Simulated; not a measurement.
# V_C-V_C in C (Fd-3m): charge-transition levels and formation energies

Charge states of V_C-V_C in C (Fd-3m), set against the band edges. Model: a cell of 128 host atoms with 2 C taken out.

Program: an electronic-structure code. Level of theory: place-levels on PBEsol runs: charge-transition levels and formation energies with image-charge correction and potential alignment at the atomic sites; PAW set soft_1. Results are calculated unless marked as measured.

Experimental background.

“Enhanced Electron Emission Performance and Air‐Surface Stability in ScO‐Terminated Diamond for Thermionic Energy Converters” (2024, pmc:11600692) quotes from earlier work for C, diamond (bulk crystal): band gap (experimental band gap used as input) 5.47 eV [Literature experimental gap used as input, no source or temperature given; indirect gap …].

Most raw output is cut from this account.

### Step 1. Starting point

The cell holds 126 atoms: 126 C. Cell: a = 10.052 Å, b = 10.052 Å, c = 10.052 Å, α = 60.0°, β = 60.0°, γ = 60.0°. It derives from C (space group Fd-3m). Nearest the centre at fractional (0.406, 0.531, 0.531): C54 at 1.94 Å, C53 at 1.94 Å, C84 at 1.94 Å, C83 at 1.94 Å, C77 at 1.94 Å, C60 at 1.94 Å, C76 at 2.63 Å, C55 at 2.63 Å.

The host's dielectric constants go in as inputs: 5.87 for the electrons alone, 5.87 with the ions, from a response run on this crystal (DFPT, PBEsol) at that run's own cell.

The cell's shortest repeat is 10.1 Å.

### Step 2. The runs of each charge state

A transition level is the Fermi level at which two charge states cost the same, so each charge needs its own total energy, at its own relaxed structure.

Random displacements of about 0.05 Å break the site symmetry at the start, so that the relaxation can reach a distorted minimum if there is one. Forces are taken at one point at (¼, ¼, ¼). The cell holds 2 electrons more than the neutral one, with a uniform background that keeps it neutral on the whole.

The sampling was tested on the host first: at the k-points planned (1x1x1 shifted 0.25 0.25 0.25) its energy lies 0.034 eV an atom from the dense-mesh value, so the final energies take a denser sampling.

One of the inputs; charge, spin and start change from state to state.

The input, qm2.relax/input.yaml:

```yaml
crystal:
  lattice:
    - [0.0, 1.77688093, 1.77688093]
    - [1.77688093, 0.0, 1.77688093]
    - [1.77688093, 1.77688093, 0.0]
  atoms:
    - { symbol: C, position: [0.0, 0.0, 0.0] }
    - { symbol: C, position: [0.25, 0.25, 0.25] }
  supercell: [4, 4, 4]
  defects: [{ vacancy: 84 }, { vacancy: 53 }]
total_charge: -2
basis:
  ecutwfc: 420
  xc_grid: 2
hamiltonian:
  xc: pbesol
  pseudopotentials: { kind: paw, paw: { folder: soft_1 }, xc_functional: pbe }
kpoints:
  mp_grid: { grid: [1, 1, 1], shift: [0.25, 0.25, 0.25] }
scf:
  occupations: { method: fixed }
  max_iter: 60
output:
  forces: true
  charged_corrections:
    epsilon: 5.87
    static_epsilon: 5.87
    defect_position: [0.40625, 0.53125, 0.53125]
relax:
  f_tol: 0.02
  max_steps: 80
  random_displacement: { amplitude: 0.05, seed: 41 }
checkpoint:
  write: "../qm2.relax.run"
  compress: false
  write_wavefunctions: true
  write_every: 100000
```

The run is started by

```bash
$ dft run input.yaml --threads 4 --pin off --max-ram 15073MiB --backend cpu --events-out ev --progress --plain --runs-dir out
```

The relaxed structure is kept and the sampling changed to a 2×2×2 shifted mesh.

The run of this state that the levels use, under PBEsol:

The input, qm2.point/input.yaml:

```yaml
crystal:
  checkpoint: "../qm2.relax.run"
  host: checkpoint
total_charge: -2
basis:
  ecutwfc: 420
  xc_grid: 2
hamiltonian:
  xc: pbesol
  pseudopotentials: { kind: paw, paw: { folder: soft_1 }, xc_functional: pbe }
kpoints:
  mp_grid: { grid: [2, 2, 2], shift: [0.5, 0.5, 0.5] }
scf:
  occupations: { method: fermi_dirac, width: 0.01 }
  max_iter: 60
output:
  forces: true
  eigenvalues: true
  charged_corrections:
    epsilon: 5.87
    static_epsilon: 5.87
    defect_position: [0.40625, 0.53125, 0.53125]
  eigenstates: { localisation: true }
  populations: true
checkpoint:
  read: "../qm2.relax.run"
  write: "../qm2.point.run"
  compress: false
  write_wavefunctions: false
  write_every: 100000
```

Relaxations under PBEsol at one point at (¼, ¼, ¼); times on 4 threads of Arm Neoverse V2, shared host:

| charge | moment (μB) | occupations | outcome | steps | largest displacement against the far atoms (Å) | time |
| --- | --- | --- | --- | --- | --- | --- |
| −2 | 0 | fixed | converged | 6 | 0.08 | 83 s |
| −2 | 2 | fixed | converged | 7 | 0.10 | 6.9 min |
| −1 | 1 | fixed | converged | 6 | 0.10 | 5 min |
| 0 | 0 | fixed | converged | 8 | 0.11 | 2.4 min |
| 0 | 2 | fixed | converged | 5 | 0.09 | 3.2 min |
| +1 | 1 | fixed | converged | 6 | 0.12 | 3.9 min |
| +2 | 0 | fixed | converged | 6 | 0.12 | 76 s |
| +2 | 2 | fixed | converged | 7 | 0.12 | 5 min |

Single points under PBEsol at a 2×2×2 shifted mesh; times on 4 threads of Arm Neoverse V2, shared host:

| charge | moment (μB) | occupations | outcome | time |
| --- | --- | --- | --- | --- |
| −2 | 0 | fermi-dirac | converged | 41 s |
| −2 | 2 | fermi-dirac | converged | 33 min |
| −1 | 1 | fermi-dirac | converged | 5.2 min |
| 0 | 0 | fermi-dirac | converged | 1.9 min |
| 0 | 2 | fermi-dirac | converged | 4.4 min |
| +1 | 1 | fermi-dirac | converged | 4.4 min |
| +2 | 0 | fermi-dirac | converged | 99 s |
| +2 | 2 | fermi-dirac | converged | 4 min |

Distances (Å) from the ideal centre to the nearest atoms after relaxation with PBEsol:

| charge | moment (μB) | 1. | 2. | 3. | 4. | 5. | 6. |
| --- | --- | --- | --- | --- | --- | --- | --- |
| −2 | 0 | C 1.98 | C 2.00 | C 2.00 | C 2.00 | C 2.01 | C 2.01 |
| −2 | 2 | C 1.99 | C 1.99 | C 2.00 | C 2.00 | C 2.03 | C 2.03 |
| −1 | 1 | C 2.00 | C 2.00 | C 2.01 | C 2.01 | C 2.01 | C 2.03 |
| 0 | 0 | C 1.99 | C 2.00 | C 2.02 | C 2.03 | C 2.03 | C 2.03 |
| 0 | 2 | C 2.02 | C 2.02 | C 2.02 | C 2.02 | C 2.02 | C 2.03 |
| +1 | 1 | C 2.02 | C 2.03 | C 2.03 | C 2.03 | C 2.05 | C 2.05 |
| +2 | 0 | C 2.05 | C 2.05 | C 2.05 | C 2.06 | C 2.06 | C 2.06 |
| +2 | 2 | C 2.03 | C 2.03 | C 2.03 | C 2.03 | C 2.05 | C 2.05 |

### Step 3. Levels against the band edges, PBEsol

A charged cell interacts with its images and the background, and its potential has another zero than the host's. place-levels removes the first by a point-charge model, screened by the static dielectric constant since the ions have relaxed around the charge, and the second by comparing potentials at atoms far from the defect.

The host is a run of the defect-free crystal in the same cutoffs, grids and k-points, so that basis and sampling errors cancel in part in the differences. The host is run in a cell of 2 atoms on a matching mesh. Its band edges are searched through the zone by a band path, so the gap is smaller than, or equal to, that on the mesh. Chemical potentials are energies per atom of C (diamond), run with the same functional and cutoff. Carbon is taken as diamond, which semilocal functionals can put about 0.1 eV an atom over graphite.

The input, levels.point.yaml:

```yaml
host:
  run: host.point.run
states: [qm2.point.run, qm2_M2.point.run, qm1_M1.point.run, q0.point.run, q0_M2.point.run, qp1_M1.point.run, qp2.point.run, qp2_M2.point.run]
geometry_from:
  qm2.point.run: qm2.relax.run
  qm2_M2.point.run: qm2_M2.relax.run
  qm1_M1.point.run: qm1_M1.relax.run
  q0.point.run: q0.relax.run
  q0_M2.point.run: q0_M2.relax.run
  qp1_M1.point.run: qp1_M1.relax.run
  qp2.point.run: qp2.relax.run
  qp2_M2.point.run: qp2_M2.relax.run
  host.point.run: host.relax.run
chemical_potentials:
  C:
    energy: -246.668769
    dataset: "<sha256 of the dataset>"
epsilon: 5.87
static_epsilon: 5.87
vertical:
  - { from: qm2.point.run, to: qm2.point_neutral.run }
  - { from: qm2_M2.point.run, to: qm2_M2.point_neutral.run }
  - { from: qm1_M1.point.run, to: qm1_M1.point_neutral.run }
  - { from: qp1_M1.point.run, to: qp1_M1.point_neutral.run }
  - { from: qp2.point.run, to: qp2.point_neutral.run }
  - { from: qp2_M2.point.run, to: qp2_M2.point_neutral.run }
```

The run is started by

```bash
$ dft place-levels levels.point.yaml -- --threads 4 --pin off --max-ram 15073MiB
```

Run time: 1.2 s. Hardware: 4 threads of Arm Neoverse V2, shared host.

Levels between the charges placed, in eV above the valence top:

|  | gap (eV) | (+2/+1) | (+1/0) | (0/−1) | (−1/−2) |
| --- | --- | --- | --- | --- | --- |
| PBEsol | 4.02 | 0.00 | 0.68 | 1.83 | 2.98 |

Corrections by state:

| charge | moment (μB) | image terms and alignment (eV) | band filling (eV) | ε used | over the lowest of its charge, as the program ranks them, band filling apart (eV) |
| --- | --- | --- | --- | --- | --- |
| +2 | 0.0 | 0.581 | -0.274 | 5.87 | 0.000 |
| +1 | 1.0 | -0.035 | - | 5.87 | 0.000 |
| 0 | 2.0 | 0.000 | - | - | 0.000 |
| −1 | 1.0 | 0.711 | - | 5.87 | 0.000 |
| −2 | 0.0 | 2.122 | - | 5.87 | 0.000 |
| +2 | 2.0 | 0.459 | - | 5.87 | 0.960 |
| 0 | 0.0 | 0.000 | - | - | 0.139 |
| −2 | 2.0 | 2.113 | - | 5.87 | 0.114 |

The charged structures listed were also run neutral, and place-levels reads from each pair, by the potential or the spins, how wide the charge is by which they differ; that can be the carrier of either run.

| charge | rms radius (Å) | spread where it is widest against the cell (Å) | wide from (Å) | reading |
| --- | --- | --- | --- | --- |
| +2 | 2.7 | 1.64 | 1.42 | wide |
| +1 | 2.6 | 1.56 | 1.42 | wide |
| −1 | 2.5 | 1.55 | 1.42 | wide |
| −2 | 2.5 | 1.47 | 1.42 | wide |

The neutral runs of these pairs need not share the spin of the lowest neutral state, and very wide values only mean spread over the cell.

From the program's caveats on the states, each cut to its opening words:

- charge +2, +1 (1 μB), −1 (1 μB), −2 (2 μB): it parts from the run at its places by a charge that spreads by about 1.6 Å along one vector (1.4 Å or more is wide), by its potential at epsilon 5.87, taken [...]
- charge +2: a band-filling correction moves a carrier to the host's band edge, which changes its energy by -0.274 eV
- charge −1 (1 μB): its moments are held at its close (magnetization.spin_locking), by a field of 0.043 eV a Bohr magneton, and its energy and levels are of the state that this [...]
- charge −2: it parts from the run at its places by a charge that spreads by about 1.5 Å along one vector (1.4 Å or more is wide), by its potential at epsilon 5.87, taken [...]
- charge +2 (2 μB): it parts from the run at its places by a charge that spreads by about 2 Å along one vector (1.4 Å or more is wide), by its potential at epsilon 5.87, taken for [...]
- charge +2 (2 μB): its moments are held at its close (magnetization.spin_locking), by a field of 0.567 eV a Bohr magneton, and its energy and levels are of the state that this [...]
- charge −2 (2 μB): flagged: stability check not made

Chemical potentials of the elements' reference phases, run alike. Formation energies (elemental references), with the Fermi level at the valence top and at the conduction bottom (gap 4.02 eV):

| charge | at valence top (eV) | at conduction bottom (eV) | correction included (eV) |
| --- | --- | --- | --- |
| +2 | 8.67 | 16.71 | 0.31 |
| +1 | 8.67 | 12.69 | -0.04 |
| 0 | 9.35 | 9.35 | 0.00 |
| −1 | 11.18 | 7.16 | 0.71 |
| −2 | 14.16 | 6.12 | 2.12 |

(Fermi level (eV), lowest formation energy (eV)): (0.00, 8.67), (0.37, 9.03), (0.73, 9.35), (1.10, 9.35), (1.46, 9.35), (1.83, 9.35), (2.19, 8.98), (2.56, 8.62), (2.92, 8.25), (3.29, 7.58), (3.65, 6.85), (4.02, 6.12)

### Step 4. The same at the relaxations' own k-points

The relaxations' own energies give the levels at their sampling, for comparison.

The input, levels.relax_mesh.yaml:

```yaml
host:
  run: host.relax.run
states: [qm2.relax.run, qm2_M2.relax.run, qm1_M1.relax.run, q0.relax.run, q0_M2.relax.run, qp1_M1.relax.run, qp2.relax.run, qp2_M2.relax.run]
chemical_potentials:
  C:
    energy: -246.668769
    dataset: "<sha256 of the dataset>"
```

The run is started by

```bash
$ dft place-levels levels.relax_mesh.yaml -- --threads 4 --pin off --max-ram 15073MiB
```

Elapsed: 0.34 s, on 4 threads.

Levels between neighbouring charges, in eV above the valence top:

|  | gap (eV) | (+2/+1) | (+1/0) | (0/−1) | (−1/−2) |
| --- | --- | --- | --- | --- | --- |
| one point at (¼, ¼, ¼) | 4.01 | -0.03 | 0.70 | 1.84 | 2.93 |
| a 2×2×2 shifted mesh | 4.02 | 0.00 | 0.68 | 1.83 | 2.98 |

Going from one point at (¼, ¼, ¼) to a 2×2×2 shifted mesh moves the levels that carry no band-filling term by up to 0.05 eV and formation energies against the elements by up to 0.86 eV; band-filling terms, which differ between samplings, are in these energies.

### Step 5. Summary of results

| Item | Value |
| --- | --- |
| gap of the host | 4.02 eV (PBEsol) |
| level (plus 2/plus 1) | 0.00 eV above the valence top (-0.27 eV above the valence top without the band-filling term) |
| level (plus 1/0) | 0.68 eV above the valence top |
| level (0/minus 1) | 1.83 eV above the valence top |
| level (minus 1/minus 2) | 2.98 eV above the valence top |
| lowest of the charges placed, just above the valence top (0.02 eV) | +1 |
| lowest of the charges placed, just below the conduction bottom (0.02 eV) | −2 |
| lowest formation energy at mid-gap of the charges run, elemental references | 9.17 eV |

What this shows: Of the charges placed (−2, −1, 0, +1 and +2), the lowest changes at 0.68 eV (+1/0), 1.83 eV (0/−1) and 2.98 eV (−1/−2) above the valence top, in a gap of 4.02 eV. (−1/−2) lies nearer to a band edge than the share of the finite-size correction in it (1.41 eV), and that correction holds for a localised charge alone. Charges below −2 were not placed, so these runs say nothing of levels that involve them. States placed: +2 at 0 μB and 2 μB; +1 at 1 μB; 0 at 2 μB and 0 μB; −1 at 1 μB; −2 at 0 μB and 2 μB. Other spin states or structures, where not listed, weren't placed. The program finds carriers beyond a band edge of the host and adds a band-filling term at charge +2 (-0.27 eV); steps to such a charge show no bound level, and a defect level inside a band would be read the same way. Corrections reach 2.1 eV, so the cell is small for these charges and their levels are rough. Going from one point at (¼, ¼, ¼) to a 2×2×2 shifted mesh moves the levels that carry no band-filling term by up to 0.05 eV and formation energies against the elements by up to 0.86 eV; band-filling terms, which differ between samplings, are in these energies. Keep in mind: PBEsol makes the gap too small and tends to spread out bound carriers; force components of up to 0.60 eV/Å remain in a run at the final settings.

Computed beside measured:

```
                             quantity  measured           PBEsol
band gap (least gap of the host) (eV)      5.47  4.02 (-1.45 eV)
```

Measured values from pmc:11600692 (2024).

**Verdict.** The band gap is off by -1.45 eV: a clear miss. Local and semilocal functionals usually give gaps below the measured ones. Zero-point and thermal motion shift the measured gap.

[Logs are printed without paths, hosts, clocks, repeated set-up lines and the standing remarks that a program may print on its own settings, such as how far it seeks lower states.]

[Hosts, paths, dates, database ids (printed as entryN), source tags and the programs' standing remarks are cut or masked in the printed files.]

[Where a table of states has a column of steps, it counts the stored structures, which are thinned; the runs took as many ionic steps or more.]

[A defect's name tells the site on which it was built; relaxed atoms can leave that site.]

[For some hosts the program warned that the k-mesh of the response run may be too coarse for force constants and the static dielectric constant; such warnings are not shown here.]
